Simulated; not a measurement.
# BP (F-43m): Bi_B, q = 0, part 2 of 2

How does the lattice of BP (F-43m) respond to Bi_B at charge 0, and which states lie at the filling edge? The model is a cell of 54 host atoms with 1 B taken out and 1 Bi put in.

Plane-wave PAW DFT, r2SCAN; relaxation and single points of a defect supercell.

So far: The structure; Relaxation, r2SCAN.

## (3) Levels and charges at this geometry

Level of this step: plane-wave PAW DFT, r2SCAN; single point of a neutral defect supercell on the structure relaxed with r2SCAN; PAW set soft_1.

This run also reports how far each state near the gap is spread.

Input file q0.point/input.yaml:

```yaml
crystal:
  checkpoint: "../q0.relax.run"
  host: checkpoint
basis:
  ecutwfc: 500
  xc_grid: 2
hamiltonian:
  xc: r2scan
  pseudopotentials: { kind: paw, paw: { folder: soft_1 } }
kpoints:
  mp_grid: { grid: [2, 2, 2], shift: [0.5, 0.5, 0.5] }
scf:
  occupations: { method: fixed }
  max_iter: 60
output:
  forces: true
  eigenvalues: true
  charged_corrections:
    epsilon: 9.31
    static_epsilon: 9.42
    defect_position: [0.666667, 0.333333, 0.666667]
  eigenstates: { localisation: true }
  populations: true
  band_densities: [{ bands: [v1, v1] }, { bands: [c1, c1] }]
  write_density: true
  write_potential: true
  volumetric_format: npy
checkpoint:
  read: "../q0.relax.run"
  write: "../q0.point.run"
  compress: false
  write_wavefunctions: false
  write_every: 100000
```

Run with:

```sh
> dft run input.yaml --threads 4 --pin off --max-ram 7536MiB --backend cpu --events-out ev --progress --plain --runs-dir out
```

Numbers of over 12 decimals in the logs are rounded to 6 here.

The program printed:

```text
[...]
crystal.checkpoint: the structure is that of <dir>, a `relax` run, at its step 6: its result, under r2scan at a charge of 0 e; 54 atoms read, 0 with a starting moment; crystal.structure_sha256 for this input is
[...]
Crystal: 54 atoms, lattice volume = 630.129 Å³
Basis set: ecut = 500 eV, 16049 PW (Γ), exchange–correlation on 144×144×144 points (8 copies of the dense FFT grid, shifted against one another)
Bands: 168, of which v1, the nominal top of the filled ones, is band 114 counted from 1 (113 counted from 0)
Symmetry: 1 space group operations
[...]
k-points: 4 of 8 (time reversal used)
[...]
SCF iter   1: F=—  HF=-36998.890620 eV  |F-HF|=—  |Δ(HF+E_count)|=         —  Δρ=9.79e-7  dr2=6.13e-9  dr2_τ=1.20e-10  ethr=8.52e-12  ⟨swp⟩=3.0  Hψ=1592  notcnv=0
[...]
SCF iter   2: F=-36998.890620 eV  HF=-36998.890620 eV  |F-HF|=1.20e-9  |Δ(HF+E_count)|=   1.97e-9  Δρ=6.29e-7  dr2=2.46e-9  dr2_τ=4.23e-11  ethr=2.69e-12  ⟨swp⟩=8.8  Hψ=3076  notcnv=0
SCF 1 converged in 2 iterations: F = -36998.890620 eV  dr2 = 2.46e-9
[...]
SCF converged after 2 iterations
Free energy (F): -36998.890620 eV
[...]
Internal energy: -36998.890620 eV  (E = F + TS)
E sigma→0 (E₀):  -36998.890620 eV
Fermi energy:    10.907002 eV
[...]
--- Forces (eV/Å), atoms counted from 1 ---
  atom   1  B     -0.00038407    -0.00103153    -0.00066527
  atom   2  P      0.00357394    -0.00601987    -0.00207920
  [... 8 atoms left out ...]
  atom  11  B      0.00296301    -0.00142432    -0.00230737
  [... 10 atoms left out ...]
  atom  22  P      0.00112667    -0.00084521    -0.00230400
  [... 1 atom left out ...]
  atom  24  P      0.00217200    -0.00388980    -0.00080658
  [... 3 atoms left out ...]
  atom  28  P      0.00870784    -0.00216752    -0.00031700
  atom  29  B     -0.00593598     0.00224064     0.00205955
  [... 10 atoms left out ...]
  atom  40  P     -0.01692173     0.01639509     0.01671018
  [... 2 atoms left out ...]
  atom  43  B      0.00031898     0.00226444    -0.00044262
  [... 1 atom left out ...]
  atom  45  B     -0.00120475    -0.00025415    -0.00341049
  [... 1 atom left out ...]
  atom  47  Bi     0.00470435     0.00115488     0.00408811
  [... 5 atoms left out ...]
  atom  53  B     -0.00288989    -0.00105754     0.00146413
  [... 1 atom left out ...]
  max |Σ_I F_I| component: 3.29e-3 eV/Å
--- Band table (eV) ---
[...]
[... further k-points left out ...]
--- Löwdin populations: 54 sites ---
  site symbol       q [e]
     0      B      3.6463
     1      P      4.2606
  [... 8 atoms left out ...]
    10      B      3.6759
  [... 10 atoms left out ...]
    21      P      4.4563
  [... 1 atom left out ...]
    23      P      4.4660
  [... 3 atoms left out ...]
    27      P      4.4656
    28      B      3.6708
  [... 10 atoms left out ...]
    39      P      4.4645
  [... 2 atoms left out ...]
    42      B      3.6765
  [... 1 atom left out ...]
    44      B      3.6716
  [... 1 atom left out ...]
    46     Bi     14.3494
  [... 5 atoms left out ...]
    52      B      3.6763
  [... 1 atom left out ...]
  spilling = 0.009230 (of n_electrons = 228.000000)
--- Band densities, each state counted as filled ---
  window                                       electrons  max residual (eV)  cut levels
  bands: [v1, v1]                               2.000000             3.5e-9           0
  bands: [c1, c1]                               2.000000             2.0e-5           0
```

It took 24 s on 4 threads of Arm Neoverse V2, shared host; peak memory 2.6 GiB; 96 s of CPU time.

States next to the filling edge at the first k-point, on the run's own zero (eigenstates.tsv). The participation number counts the atoms that a state is spread over, of 54; bands count from 0.

| spin | band | energy (eV) | occupation | participation | largest share on | share |
| --- | --- | --- | --- | --- | --- | --- |
| both | 108 | 8.813 | 2.00 | 38.6 | P40 | 0.06 |
| both | 109 | 8.818 | 2.00 | 38.6 | P24 | 0.05 |
| both | 110 | 8.866 | 2.00 | 44.1 | Bi47 | 0.06 |
| both | 111 | 9.709 | 2.00 | 37.5 | Bi47 | 0.06 |
| both | 112 | 9.715 | 2.00 | 37.1 | Bi47 | 0.06 |
| both | 113 | 10.688 | 2.00 | 21.4 | P24 | 0.10 |
| both | 114 | 11.439 | 0.00 | 42.1 | Bi47 | 0.06 |
| both | 115 | 11.442 | 0.00 | 42.5 | Bi47 | 0.06 |
| both | 116 | 11.771 | 0.00 | 44.3 | Bi47 | 0.06 |
| both | 117 | 11.788 | 0.00 | 49.8 | P28 | 0.03 |
| both | 118 | 11.790 | 0.00 | 49.4 | P40 | 0.04 |

Under r2SCAN at the first k-point of a 2×2×2 shifted mesh, the highest filled state is spread over 21 of 54 atoms, and the lowest empty one, 0.75 eV above it, is spread over 42 of 54 atoms.

Löwdin populations of the atoms near the centre, and their excess over far atoms of the same element, which can also hold differences between inequivalent host sites (the log counts sites from 0):

| atom | distance from the centre (Å) | electrons | excess |
| --- | --- | --- | --- |
| Bi47 | 0.05 | 14.349 | - |
| P22 | 2.38 | 4.456 | 0.176 |
| P40 | 2.43 | 4.465 | 0.184 |
| P28 | 2.44 | 4.466 | 0.185 |
| P24 | 2.44 | 4.466 | 0.185 |
| B53 | 3.26 | 3.676 | 0.035 |
| B11 | 3.26 | 3.676 | 0.035 |
| B29 | 3.26 | 3.671 | 0.030 |

Smooth density of the highest filled band in the ac plane at fractional y = 0.333, through the centre, with atoms of B and Bi within 0.45 Å of it.

Ten even steps from '0' (-1.26 × 1e-2 Å⁻³) to '9' (2.52 × 1e-2 Å⁻³), each cell a mean:
```
333333333445444444433333333
333334443345677765433344433
333334543334567754433445543
333334444333444443333445543
333333333333333444444444433
443333333333335777885433333
454333443333335885598533333
476433454444434672049633444
467543466444444454357534454
445544455443455435788535654
333444444333346643566435764
333334443333434554344345774
344433443333443454433335664
344433344433343344433334554
444333344443333334443333444
455433334444333454433333334
466543444444433466533344333
456554444334444456543345433
344455543333344444443344543
333344543333333443333334443
333334554333333454433333333
333333566444443467543333333
433333456544443357754333333
343333344443333344454333333
```
Columns run along a (9.6 Å), rows up along c (9.6 Å). Atoms in or near the plane, at fractional coordinates: B at (0.00, 0.00), B at (0.01, 0.33), B at (0.01, 0.67), B at (0.33, 0.01), B at (0.33, 0.33), B at (0.33, 0.67), B at (0.67, 0.01), B at (0.67, 0.33), Bi at (0.67, 0.67).

Smooth density of the lowest empty band in the ac plane at fractional y = 0.333, through the centre, with atoms of B and Bi within 0.45 Å of it.

Ten steps, logarithmic in the rise over the least value, from '0' (0.07 × 1e-2 Å⁻³) to '9' (1.52 × 1e-2 Å⁻³), each cell a mean:
```
677655445788777677766665445
676567765677778888875566655
566567887555566788776577765
556666677642211467766667766
556676556654455556666666655
666677756765568877777665445
765567877886558977887666666
665456787898646886887667776
676555677788776688776567876
677887655677899878887657876
667899755566789987898766776
777788865667778997678765656
777767765667777787666665445
777766556777776678766554445
777665556887766678987654456
676556666788765677888665445
677546666677654578877677643
577534666666665468886567763
356531466655677656787666765
323322345666678865677766665
431024543566677875566766545
653114665456766775566666556
876302576556776566676665667
787530356677766456677655555
```
Columns run along a (9.6 Å), rows up along c (9.6 Å). Atoms in or near the plane, at fractional coordinates: B at (0.00, 0.00), B at (0.01, 0.33), B at (0.01, 0.67), B at (0.33, 0.01), B at (0.33, 0.33), B at (0.33, 0.67), B at (0.67, 0.01), B at (0.67, 0.33), Bi at (0.67, 0.67).

Electrostatic potential energy in the ac plane at fractional y = 0.333, through the centre, with atoms of B and Bi within 0.45 Å of it. With pseudopotentials it is smooth inside the atoms' cores, unlike the true potential.

Ten even steps from '_' (-33 eV) to '@' (12 eV), each cell a mean:
```
__..**%%####%%##::__..##%%****####--__..++%%####%%##::
++++##%%**--==####**++%%%%##++**%%%%**++##%%**--==####
@@%%@@%%##--::==##@@@@@@@@%%####%%@@@@@@@@@@##--::==##
@@@@@@@@%%**==++##@@@@@@@@@@%%%%%%@@@@@@@@@@%%**====##
@@@@@@@@@@@@%%##%%@@@@@@@@@@%%##**##%%@@@@@@@@@@%%##%%
%%@@@@@@@@@@%%####%%@@@@@@@@##==....--**@@@@@@@@%%####
--##@@@@@@@@%%--..==%%@@@@@@##--______..**@@@@@@%%++..
__::##@@@@@@%%--____--%%@@@@%%==________::##@@@@%%++__
____++%%######**::__..##%%%%%%##::________++%%@@%%##--
++==**%%**--==**##++++##%%####%%##--..__..++%%%%######
%%%%%%%%##--::==##%%%%%%%%**++**%%%%**++++##%%%%**++##
##@@@@@@%%**====##@@@@@@@@##++++##%%@@%%%%%%@@%%##****
%%@@@@@@@@@@%%##%%@@@@@@@@@@%%##%%@@@@@@@@@@@@@@%%%%##
%%@@@@@@@@@@%%####%%@@@@@@@@@@%%####%%@@@@@@@@@@@@%%##
==##@@@@@@@@%%==::--##@@@@@@@@%%==::==##@@@@@@@@%%++::
__--##@@@@@@%%==____::%%@@@@@@%%==____--%%@@@@@@%%++__
____++%%####%%##::__..**%%########::__..**%%####%%##::
====**%%**--==####++==##%%**--==####====**%%**--==####
%%%%%%%%##--::==##%%%%@@%%##--..==##%%%%%%%%##--::==##
@@@@@@@@%%**====##@@@@@@@@%%**====##@@@@@@@@%%**====##
@@@@@@@@@@@@%%##%%@@@@@@@@@@@@%%##%%@@@@@@@@@@@@%%##%%
%%@@@@@@@@@@%%####%%@@@@@@@@@@%%####%%@@@@@@@@@@%%####
--##@@@@@@@@##--..--##@@@@@@@@%%==..::##@@@@@@@@%%==..
__--##@@@@@@%%--____--%%%%##%%%%==____::##@@@@@@%%==__
```
Columns run along a (9.6 Å; values clipped at the 3rd and 97th percentile), rows up along c (9.6 Å). Atoms in or near the plane, at fractional coordinates: B at (0.00, 0.00), B at (0.01, 0.33), B at (0.01, 0.67), B at (0.33, 0.01), B at (0.33, 0.33), B at (0.33, 0.67), B at (0.67, 0.01), B at (0.67, 0.33), Bi at (0.67, 0.67).

From the caveats of place-levels on the r2SCAN run of this state at a 2×2×2 shifted mesh, each cut to its opening words:

- charge 0: its alignment with the host at atomic sites is doubtful: the mean over the far sites moves by +0.0509 eV from their farther parts to their nearer, more than [...]

## (4) Results

| Item | Value |
| --- | --- |
| charge | 0 |
| total moment | none, the run has no spin polarisation |
| energy gained in the first finished relaxation of this state as set up | 17.05 eV, from the randomly displaced start |
| largest displacement from the ideal sites | 0.48 Å |
| neighbours of Bi47 | P 2.42, P 2.42, P 2.42, P 2.42, B 3.22, B 3.22, B 3.23, B 3.26, B 3.26, B 3.26, B 3.27, B 3.27, B 3.28 Å |
| move of Bi47 off its site | 0.05 Å |
| highest filled state at the first k-point | spread over 21 of 54 atoms |
| lowest empty state at the first k-point | 0.75 eV above it, spread over 42 of 54 atoms |

At charge 0 the cell relaxes by 17.05 eV from its start (a figure that depends in part on that start) in its first finished relaxation; after the last one (r2SCAN) atoms stand up to 0.48 Å from the ideal sites; at the first k-point the highest filled state is spread over 21 of 54 atoms and the lowest empty one lies 0.75 eV above it. place-levels (r2SCAN) holds charge 0 at 0 μB (lowest) and 2 μB (0.76 eV over the lowest), and puts (+1/0) at 0.90 eV and (0/−1) at 1.50 eV (with band filling) above the valence top, with a gap of 1.41 eV. The energy fell by 17.049 eV from the randomly displaced start; against the sites as typed, P24 ends farthest off, by 0.48 Å, once the mean shift is taken out. What this leaves open: r2SCAN makes the gap too small and tends to spread out bound carriers; spin–orbit coupling, which can matter with heavy atoms, is left out.

[Logs are printed without paths, hosts, clocks, repeated set-up lines and the standing remarks that a program may print on its own settings, such as how far it seeks lower states.]

[Hosts, paths, dates, database ids (printed as entryN), source tags and the programs' standing remarks are cut or masked in the printed files.]

[A defect's name tells the site on which it was built; relaxed atoms can leave that site.]

[For some hosts the program warned that the k-mesh of the response run may be too coarse for force constants and the static dielectric constant; such warnings are not shown here.]
